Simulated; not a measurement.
# Charge state +1 of H_i (bond centre, by Br) in LiBr (Fm-3m), part 2 of 2

Aim: the structure, spin and electronic states of H_i (bond centre, by Br) in LiBr (Fm-3m) with charge +1. The model is a cell of 54 host atoms with 1 H put in.

Plane-wave PAW DFT, PBE; relaxation and single points of a defect supercell at fixed charge in a uniform background.

So far. Step 2 (Geometry, PBE): Among the atoms that came to bonding distance: Br16–H55 1.71 Å (from 3.08).

## Step 3: Single point on the relaxed structure

Level of this step: plane-wave PAW DFT, PBE; single point of a charged defect supercell on the structure relaxed with PBE.

The relaxed structure is kept and the sampling changed to a 2×2×2 shifted mesh. This run also reports how far each state near the gap is spread.

The sampling is now a 2×2×2 shifted mesh.

Contents of qp1.point/input.yaml:

```yaml
crystal:
  checkpoint: "../qp1.relax_smeared.run"
  host: checkpoint
total_charge: 1
basis:
  ecutwfc: 340
  xc_grid: 2
hamiltonian:
  xc: pbe
kpoints:
  mp_grid: { grid: [2, 2, 2], shift: [0.5, 0.5, 0.5] }
scf:
  occupations: { method: fermi_dirac, width: 0.01 }
  max_iter: 100
output:
  forces: true
  eigenvalues: true
  charged_corrections:
    epsilon: 3.56
    static_epsilon: 12.63
    defect_position: [0.416667, 0.583333, 0.583333]
  eigenstates: { localisation: true }
  populations: true
  band_densities: [{ bands: [v1, v1] }, { bands: [c1, c1] }]
  write_density: true
  write_potential: true
  volumetric_format: npy
  elf: true
checkpoint:
  read: "../qp1.relax_smeared.run"
  write: "../qp1.point.run"
  compress: false
  write_wavefunctions: false
  write_every: 100000
```

Launch:

```
dft run input.yaml --threads 4 --pin off --max-ram 7536MiB --backend cpu --events-out ev --progress --plain --runs-dir out
```

Numbers of over 12 decimals in the logs are rounded to 6 here.

What it wrote:

```text
[...]
crystal.checkpoint: the structure is that of <dir>, a `relax` run, at its step 13: its result, under pbe at a charge of 1 e; 55 atoms read, 0 with a starting moment; crystal.structure_sha256 for this input is
[...]
Crystal: 55 atoms, lattice volume = 1128.480 Å³
Basis set: ecut = 340 eV, 16145 PW (Γ), exchange–correlation on 144×144×144 points (8 copies of the dense FFT grid, shifted against one another)
Bands: 190, of which v1, the nominal top of the filled ones, is band 135 counted from 1 (134 counted from 0)
Symmetry: 1 space group operations
[...]
k-points: 4 of 8 (time reversal used)
[...]
iter 1 solved again at ethr=1.45e-5 eV; its pass at ethr=3.10e-3 eV (dr2=3.93e-2 eV) is discarded
[...]
SCF iter   6: F=-80774.304869 eV  HF=-80774.304869 eV  |F-HF|=7.90e-9  |Δ(HF+E_count)|=   3.36e-7  Δρ=1.07e-6  dr2=2.30e-8  ethr=3.70e-11  ⟨swp⟩=9.0  Hψ=4241  notcnv=0
SCF 1 converged in 6 iterations: F = -80774.304869 eV  dr2 = 2.30e-8
[...]
SCF converged after 6 iterations
Free energy (F): -80774.304869 eV
[...]
Internal energy: -80774.304869 eV  (E = F + TS)
E sigma→0 (E₀):  -80774.304869 eV
Fermi energy:    4.319770 eV
[...]
--- Forces (eV/Å), atoms counted from 1 ---
  atom   1  Li     0.00078444    -0.00003791    -0.00003403
  atom   2  Br    -0.00603201    -0.00522709     0.01913122
  [... 9 atoms left out ...]
  atom  12  Br    -0.00748618    -0.00750835     0.00604291
  [... 3 atoms left out ...]
  atom  16  Br     0.10759604    -0.10784826     0.00037691
  [... 11 atoms left out ...]
  atom  28  Br    -0.10080555     0.10233132     0.00040632
  atom  29  Li     0.00147829    -0.00107278     0.00884455
  atom  30  Br     0.00343322    -0.00150271     0.00002642
  [... 3 atoms left out ...]
  atom  34  Br    -0.00781921    -0.00776713    -0.00606046
  atom  35  Li    -0.00640774    -0.00519874    -0.00045111
  [... 11 atoms left out ...]
  atom  47  Li     0.00113362    -0.01688141    -0.00006553
  [... 3 atoms left out ...]
  atom  51  Li     0.00162595    -0.00107081    -0.00875521
  [... 3 atoms left out ...]
  atom  55  H      0.00214170    -0.00179446     0.00008245
  max |Σ_I F_I| component: 1.03e-4 eV/Å
--- Charged-cell corrections in eV (Makov–Payne, q = +1.000 e, ε = 3.560 of the electrons, 12.630 with the ions) ---
[...]
E_corr1          = +0.561065  (monopole, q²α_M/2εL)
  F Makov-Payne    = n/a  (the rows are of the electrons' constant alone; dft place-levels tells what screens the charge)
[...]
--- Band table (eV) ---
[...]
[... further k-points left out ...]
--- Löwdin populations: 55 sites ---
  site symbol       q [e]
     0     Li      2.3749
     1     Br      7.5507
  [... 9 atoms left out ...]
    11     Br      7.5534
  [... 3 atoms left out ...]
    15     Br      7.2672
  [... 11 atoms left out ...]
    27     Br      7.2639
    28     Li      2.3763
    29     Br      7.5479
  [... 3 atoms left out ...]
    33     Br      7.5534
    34     Li      2.3695
  [... 11 atoms left out ...]
    46     Li      2.3712
  [... 3 atoms left out ...]
    50     Li      2.3763
  [... 3 atoms left out ...]
    54      H      0.9042
  spilling = 0.006408 (of n_electrons = 270.000000)
--- Band densities, each state counted as filled ---
  window                                       electrons  max residual (eV)  cut levels
  bands: [v1, v1]                               2.000000             1.8e-9           0
  bands: [c1, c1]                               2.000000             4.1e-4           0
```

It took 1.8 min on 4 threads of Arm Neoverse N1, shared host; peak memory 2.9 GiB.

Reading the cycles: dr2 is the Hartree energy of the density residual (eV), the measure of convergence; HF is the Harris–Foulkes estimate of the energy, which meets the free energy F at convergence.

Under PBE at a 2×2×2 shifted mesh the largest force component on this structure is 0.11 eV/Å, so it isn't at rest in these settings.

From eigenstates.tsv, first k-point; energies on the run's zero. The participation number counts the atoms that a state is spread over, of 55; bands count from 0.

```
spin  band  energy (eV)  occupation  participation  largest share on  share
both   129        1.854        2.00           21.6               Br8   0.10
both   130        1.884        2.00           24.6              Br44   0.06
both   131        1.885        2.00           27.3              Br40   0.08
both   132        1.895        2.00           25.6              Br34   0.06
both   133        1.980        2.00           29.5               Br8   0.05
both   134        2.004        2.00           29.1              Br36   0.05
both   135        6.628        0.00            8.7               H55   0.20
both   136        7.349        0.00           51.8               H55   0.03
both   137        7.803        0.00           51.3              Li31   0.03
both   138        8.054        0.00           48.7              Br12   0.03
both   139        8.096        0.00           52.5               Li3   0.03
```

Under PBE at the first k-point of a 2×2×2 shifted mesh, the highest filled state is spread over 29 of 55 atoms, and the lowest empty one, 4.62 eV above it, is spread over 9 of 55 atoms.

Löwdin populations of the atoms near the centre, and their excess over far atoms of the same element, which can also hold differences between inequivalent host sites (the log counts sites from 0):

```
atom  distance from the centre (Å)  electrons  excess
Br28                          1.22      7.264  -0.287
 H55                          1.34      0.904       -
Li35                          1.71      2.370  -0.003
Br16                          2.82      7.267  -0.283
Br34                          3.10      7.553   0.003
Br12                          3.10      7.553   0.003
Br30                          3.15      7.548  -0.003
Li51                          3.19      2.376   0.003
```

Smooth density of the highest filled band in the ac plane at fractional y = 0.583, through the centre.

Ten even steps from '0' (0.00 × 1e-2 Å⁻³) to '9' (1.36 × 1e-2 Å⁻³), each cell a mean:
```
000000000000000000000000000000000
011100000000000000000001110000000
023320000000122100000001331000000
025762000000123321000001454200000
013696310000013576310001368631000
001356521000001478520000136874100
000012221000000124321000012343200
000000000000000000100000000011100
000000000000000000000000000000000
001100000000000000000001110000000
013310000000010000000002332000000
024652000000011000000002465200000
013796310000001332000001368631000
001379731000001243100000136863100
000124532000000011100000012343100
000000111000000000000000000011000
000000000000000000000000000000000
011100000000000000000000100000000
013310000000111000000002321000000
014542000000122210000002564100000
013687420000014665200001489731000
001379852000002588520000247852100
000124542100000235421000012332100
000000111000000001110000000010000
```
Columns run along a (11.7 Å), rows up along c (11.7 Å).

Smooth density of the lowest empty band in the ac plane at fractional y = 0.583, through the centre.

Ten steps, logarithmic in the rise over the least value, from '0' (0.00 Å⁻³) to '9' (0.11 Å⁻³), each cell a mean:
```
000000000000000000000000000001111
000000000000000000000000000000000
000000000000000000000000000000000
000000000000000000000000000000000
000000000000000000000000000000000
000000000000000000000000000000000
000000001110000000000000000000000
000000012221000000000000000000000
000000013443100000000000000000000
000000013565313310000000000000000
000000013577547752000000000111000
000000012467648986200000110111110
000000001345448998510000010011111
000000000122226898510000000001111
000000000011103566410010000000111
000000000000000122100011000000000
000000000000000000000000000000000
000000000000000000000000000000000
000000000000000000000000000000000
000000000000000000000000111000000
000000000000000000000000000000000
000000000000000000000000000011110
000000000000000000000000000111111
000000000000000000000000000011111
```
Columns run along a (11.7 Å), rows up along c (11.7 Å).

ELF in the ac plane at fractional y = 0.583, through the centre. It is the smooth field of the valence electrons, not physical close to the nuclei.

Ten even steps from '0' (0.01) to '9' (0.89), each cell a mean:
```
011100000000011000000000100000000
356652000002566420000025664200000
479997520014789975100047999741000
379999862003799998620037999986200
169999986101589999862016999998610
026999998300058999983002799999730
001578887300004788873000158888730
000023432100000134431000002455410
000000000001221000000001100000000
256642000013577520000035664200000
478987310025789985100147998741000
479999851015898899610148999985100
279999985102698789951027999998510
037999997300379999983003799999720
001588987300036899973000258888620
000024554100001345531000002344310
000000010000000000000001110000000
356642000002344420000036764200000
479987410014789874100148998741001
479999852003799998510048999985100
269999985102689999851027999998510
027999997300279999973002799999720
001578887300015888873000157888620
000024443100000245542000002344310
```
Columns run along a (11.7 Å), rows up along c (11.7 Å).

From the caveats of place-levels on the PBE run of this state at a 2×2×2 shifted mesh, each cut to its opening words:

- charge +1: it parts from the run at its places by a charge that spreads by about 3 Å along one vector (1.7 Å or more is wide), by its potential at epsilon 3.56, taken for [...]
- charge +1: its alignment with the host at atomic sites is doubtful: the cell is too small to show whether the defect's potential has decayed: take a larger one
- charge +1: the far atoms show a dipole or second moment of the defect's charge, for which the correction takes or leaves out 0.126 eV: further moments aren't read, and [...]

## Step 4: Results

| Item | Value |
| --- | --- |
| charge | +1 |
| total moment | none, the run has no spin polarisation |
| energy gained in the first finished relaxation of this state as set up | 2.33 eV, from the start as set up |
| largest displacement from the places given at the start | 1.34 Å |
| neighbours of H55 | Br 1.70, Br 1.71, Li 2.37, Li 2.37, Br 3.40, Br 3.40, Br 3.40, Br 3.40 Å |
| highest filled state at the first k-point | spread over 29 of 55 atoms |
| lowest empty state at the first k-point | 4.62 eV above it, spread over 9 of 55 atoms |

In words: At charge +1 the cell relaxes by 2.33 eV from its start (a figure that depends in part on that start) in its first finished relaxation; after the last one (PBE) atoms stand up to 1.34 Å from the places given at the start; at the first k-point the highest filled state is spread over 29 of 55 atoms and the lowest empty one lies 4.62 eV above it. place-levels (PBE) holds charge +1 at 0 μB. The energy fell by 2.331 eV from the randomly displaced start; against the sites as typed, H55 ends farthest off, by 1.34 Å, once the mean shift is taken out. H55 ends 1.34 Å from where it was put, so the defect's name tells the start alone. Against a neutral run at the same places, place-levels reads the difference in charge as wide (3.01 Å where it is widest against the cell, wide from 1.65 Å); the carrier so read can be that of either run. What this leaves open: PBE makes the gap too small and tends to spread out bound carriers; force components of up to 0.11 eV/Å remain in a run at the final settings.

[Logs are printed without paths, hosts, clocks, repeated set-up lines and the standing remarks that a program may print on its own settings, such as how far it seeks lower states.]

[Hosts, paths, dates, database ids (printed as entryN), source tags and the programs' standing remarks are cut or masked in the printed files.]

[A defect's name tells the site on which it was built; relaxed atoms can leave that site.]

[For some hosts the program warned that the k-mesh of the response run may be too coarse for force constants and the static dielectric constant; such warnings are not shown here.]
